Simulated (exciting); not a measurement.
## Core excitons at the O K edge of TiZnO3

Aim: the O K absorption edge of TiZnO3 with the electron–hole interaction treated explicitly, and what each term of the kernel does.

Program: exciting sodium. Level of theory: X-ray absorption, core-level Bethe-Salpeter equation, exchange and statically screened direct term, Tamm-Dancoff, all-electron LAPW+lo LDA. Results are calculated unless marked as measured.

### Step 1. Starting point

The structure is trigonal, space group R3c (No. 161). Conventional cell: a = 5.142 Å, b = 5.142 Å, c = 13.952 Å, α = 90.00°, β = 90.00°, γ = 120.00°. Zn has 6 O at 2.03 to 2.28 Å nearest. Nearest to Ti lie 6 O at 1.87 to 2.16 Å. Nearest to O lie 2 Ti at 1.87 to 2.16 Å and 2 Zn at 2.03 to 2.28 Å. Farther neighbours and most contacts between anions are not listed.

Structure file:

```xyz
10
Lattice="2.5710 1.4843 4.6506 -2.5710 1.4843 4.6506 0.0000 -2.9687 4.6506" Properties=species:S:1:pos:R:3 pbc="T T T"
Zn    0.0000    0.0000   10.0495
Zn    0.0000    0.0000    3.0736
Ti    0.0000    0.0000   13.9376
Ti    0.0000    0.0000    6.9617
O    -1.5819   -0.1527    8.4187
O     0.9232   -1.2937    8.4187
O     0.6588    1.4463    8.4187
O    -0.9890    1.3317    6.0934
O    -0.6588   -1.5224    6.0934
O     1.6478    0.1907    6.0934
```

Differences between curves are given as r.m.s. difference over r.m.s. height.

### Step 2. Ground state

The species files are the program's own, with muffin-tin radii set in the input.

File input.xml:

```
<input>
  <title>TiZnO3</title>
  <structure speciespath="." autormt="false" epslat="1.0e-5">
    <crystal>
      <basevect>4.8584025885 2.8050000422 8.7882977376</basevect>
      <basevect>-4.8584025885 2.8050000422 8.7882977376</basevect>
      <basevect>0.0000000000 -5.6100000846 8.7882977376</basevect>
    </crystal>
    <species speciesfile="Zn.xml" rmt="2.092">
      <atom coord="0.7203030000 0.7203030000 0.7203030000"/>
      <atom coord="0.2203030000 0.2203030000 0.2203030000"/>
    </species>
    <species speciesfile="Ti.xml" rmt="1.990">
      <atom coord="0.9989860000 0.9989860000 0.9989860000"/>
      <atom coord="0.4989860000 0.4989860000 0.4989860000"/>
    </species>
    <species speciesfile="O.xml" rmt="1.442">
      <atom coord="0.2786180000 0.8939280000 0.6376960000"/>
      <atom coord="0.6376960000 0.2786180000 0.8939280000"/>
      <atom coord="0.8939280000 0.6376960000 0.2786180000"/>
      <atom coord="0.3939280000 0.7786180000 0.1376960000"/>
      <atom coord="0.1376960000 0.3939280000 0.7786180000"/>
      <atom coord="0.7786180000 0.1376960000 0.3939280000"/>
    </species>
  </structure>
  <groundstate do="fromscratch" xctype="LDA_PW" ngridk="3 3 3" rgkmax="6.5" gmaxvr="14" nempty="8" swidth="0.001" maxscl="100" epsengy="1e-5"/>
</input>
```

Command:

```
$ OMP_NUM_THREADS=1 mpirun -n 2 exciting
```

The program printed:

```text
EXCITING SODIUM started
********************************************************************************
* Ground-state run starting from atomic densities                              *
********************************************************************************
+ Starting initialization                                                      +
 Lattice vectors (cartesian) :
      4.8584025885      2.8050000422      8.7882977376
     -4.8584025885      2.8050000422      8.7882977376
      0.0000000000     -5.6100000846      8.7882977376
 Reciprocal lattice vectors (cartesian) :
      0.6466307796      0.3733324547      0.2383163572
     -0.6466307796      0.3733324547      0.2383163572
      0.0000000000     -0.7466649094      0.2383163571
 Unit cell volume                           :     718.5920098936
 Brillouin zone volume                      :       0.3451892173
 Species :    1 (Zn)
     parameters loaded from                 :    Zn.xml
     name                                   :    zinc
     nuclear charge                         :     -30.00000000
     electronic charge                      :      30.00000000
     atomic mass                            :  119198.67800000
     muffin-tin radius                      :       2.09200000
     # of radial points in muffin-tin       :     350
     atomic positions (lattice) :
       1 :   0.00000000  0.00000000  0.00000000
       2 :   0.50000000  0.50000000  0.50000000
 Species :    2 (Ti)
     parameters loaded from                 :    Ti.xml
     name                                   :    titanium
     nuclear charge                         :     -22.00000000
     electronic charge                      :      22.00000000
     atomic mass                            :   87256.20311000
     muffin-tin radius                      :       1.99000000
     # of radial points in muffin-tin       :     350
     atomic positions (lattice) :
       1 :   0.27868300  0.27868300  0.27868300
       2 :   0.77868300  0.77868300  0.77868300
 Species :    3 (O)
     parameters loaded from                 :    O.xml
     name                                   :    oxygen
     nuclear charge                         :      -8.00000000
     electronic charge                      :       8.00000000
     atomic mass                            :   29165.12203000
     muffin-tin radius                      :       1.44200000
     # of radial points in muffin-tin       :     250
     atomic positions (lattice) :
       1 :   0.55831500  0.17362500  0.91739300
       2 :   0.91739300  0.55831500  0.17362500
       3 :   0.17362500  0.91739300  0.55831500
       4 :   0.67362500  0.05831500  0.41739300
       5 :   0.41739300  0.67362500  0.05831500
       6 :   0.05831500  0.41739300  0.67362500
 Total number of atoms per unit cell        :      10
 Spin treatment                             :    spin-unpolarised
 Number of Bravais lattice symmetries       :      12
 Number of crystal symmetries               :       6
 k-point grid                               :       3    3    3
 Total number of k-points                   :      10
 k-point set is reduced with crystal symmetries
 R^MT_min * |G+k|_max (rgkmax)              :       6.50000000
 Species with R^MT_min                      :       3 (O)
 Maximum |G+k| for APW functions            :       4.50762829
 Maximum |G| for potential and density      :      14.00000000
 G-vector grid sizes                        :      48    48    48
 Total number of G-vectors                  :   33357
 Maximum angular momentum used for
     APW functions                          :       8
     computing H and O matrix elements      :       8
     potential and density                  :       8
     inner part of muffin-tin               :       2
 Total nuclear charge                       :    -152.00000000
 Total electronic charge                    :     152.00000000
 Total core charge                          :      56.00000000
 Total valence charge                       :      96.00000000
 Number of empty states                     :       8
 Total number of valence states             :      57
 Maximum Hamiltonian size                   :    1203
 Maximum number of plane-waves              :    1129
 Total number of local-orbitals             :      74
 Exchange-correlation type                  :       3
     Perdew-Wang, Phys. Rev. B 45, 13244 (1992)
 Smearing scheme                            :    Gaussian
 Smearing width                             :       0.00100000
 Using multisecant Broyden potential mixing
+ Ending initialization                                                        +
********************************************************************************
* Groundstate module started                                                   *
********************************************************************************
 Output level for this task is set to normal
+ Self-consistent loop started                                                 +
 Density and potential initialised from atomic data
+ SCF iteration number :    1                                                  +
 Total energy                               :     -5728.17854385
 _______________________________________________________________
 Fermi energy                               :         0.22155569
 Kinetic energy                             :      5828.85381927
 Coulomb energy                             :    -11289.19461064
 Exchange energy                            :      -255.45157486
 Correlation energy                         :       -12.38617762
 DOS at Fermi energy (states/Ha/cell)       :         0.00000000
 Electron charges :
     core                                   :        56.00000000
     core leakage                           :         0.00109411
     valence                                :        96.00000000
     interstitial                           :        15.45007508
     charge in muffin-tin spheres :
                  atom     1    Zn          :        28.01010409
                  atom     2    Zn          :        28.01010409
                  atom     3    Ti          :        18.68254749
                  atom     4    Ti          :        18.68254749
                  atom     5     O          :         7.19410363
                  atom     6     O          :         7.19410363
                  atom     7     O          :         7.19410363
                  atom     8     O          :         7.19410363
                  atom     9     O          :         7.19410363
                  atom    10     O          :         7.19410363
     total charge in muffin-tins            :       136.54992492
     total charge                           :       152.00000000
 Estimated fundamental gap                  :         0.16059502
        valence-band maximum at    6      0.6667  0.6667  0.0000
     conduction-band minimum at    1      0.0000  0.0000  0.0000
[... further iterations ...]
| Convergence targets achieved. Performing final SCF iteration                 +
 Total energy                               :     -5740.22747122
 _______________________________________________________________
 Fermi energy                               :         0.22370939
 Kinetic energy                             :      5816.84430210
 Coulomb energy                             :    -11290.09333321
 Exchange energy                            :      -254.63411287
 Correlation energy                         :       -12.34432723
 DOS at Fermi energy (states/Ha/cell)       :         0.00000000
 Electron charges :
     core                                   :        56.00000000
     core leakage                           :         0.00106277
     valence                                :        96.00000000
     interstitial                           :        16.86489195
     charge in muffin-tin spheres :
                  atom     1    Zn          :        28.27341334
                  atom     2    Zn          :        28.27341334
                  atom     3    Ti          :        19.41539634
                  atom     4    Ti          :        19.41539634
                  atom     5     O          :         6.62624812
                  atom     6     O          :         6.62624812
                  atom     7     O          :         6.62624812
                  atom     8     O          :         6.62624812
                  atom     9     O          :         6.62624812
                  atom    10     O          :         6.62624812
     total charge in muffin-tins            :       135.13510805
     total charge                           :       152.00000000
 Estimated fundamental gap                  :         0.10479699
        valence-band maximum at    1      0.0000  0.0000  0.0000
     conduction-band minimum at    5      0.6667  0.3333  0.0000
+ Self-consistent loop stopped                                                 +
 STATE.OUT is written
********************************************************************************
* Groundstate module stopped                                                   *
********************************************************************************
 Total time spent (seconds)                 :       261.19
| EXCITING SODIUM stopped                                                      =
```

Run time: 4.4 min. Hardware: 2 MPI ranks of Arm Neoverse V2, shared host.

The mesh shows a gap of 2.85 eV. Core levels (Dirac, from the valence top):

```tsv
atom	level	energy (eV)
Zn	2s1/2	-1149.5
Zn	2p1/2	-1012.8
Zn	2p3/2	-989.0
Zn	3s1/2	-122.4
Ti	1s1/2	-4848.8
Ti	2s1/2	-529.5
Ti	2p1/2	-441.8
Ti	2p3/2	-436.0
O	1s1/2	-500.4
```

### Step 3. A richer basis for the empty states

Each species file gets more local orbitals, built from u and its energy derivative at 0.15 Ha and u at 0.9 Ha.

input.xml is that of step 2.

File SPECIES.xml, added lines:

```
<lo l="L">  <!-- L = 0, 1, 2 -->
  <wf matchingOrder="0" trialEnergy="0.1500" searchE="false"/>
  <wf matchingOrder="1" trialEnergy="0.1500" searchE="false"/>
  <wf matchingOrder="0" trialEnergy="0.9000" searchE="false"/>
</lo>
```

Command:

```
$ OMP_NUM_THREADS=1 mpirun -n 2 exciting
```

The program printed:

```text
EXCITING SODIUM started
********************************************************************************
* Ground-state run starting from atomic densities                              *
********************************************************************************
+ Starting initialization                                                      +
[... lattice and species ...]
 Spin treatment                             :    spin-unpolarised
 Number of Bravais lattice symmetries       :      12
[...]
valence-band maximum at    1      0.0000  0.0000  0.0000
     conduction-band minimum at    5      0.6667  0.3333  0.0000
+ Self-consistent loop stopped                                                 +
 STATE.OUT is written
********************************************************************************
* Groundstate module stopped                                                   *
********************************************************************************
 Total time spent (seconds)                 :       272.64
| EXCITING SODIUM stopped                                                      =
[key lines of the parts left out:]
Total energy                               :     -5740.23150574
Fermi energy                               :         0.22430606
```

It took 4.6 min on 2 MPI ranks.

Against the first ground state the total energy moves by -11 meV an atom and the gap by 0.00 eV.

(Continued in part 2 of 3.)

[Banner, clock and machine lines of the logs are left out without a mark of their own.]

[Logs are printed without paths, hosts, clocks, repeated set-up lines and the standing remarks that a program may print on its own settings, such as how far it seeks lower states.]

[Hosts, paths, dates, database ids (printed as entryN), source tags and the programs' standing remarks are cut or masked in the printed files.]
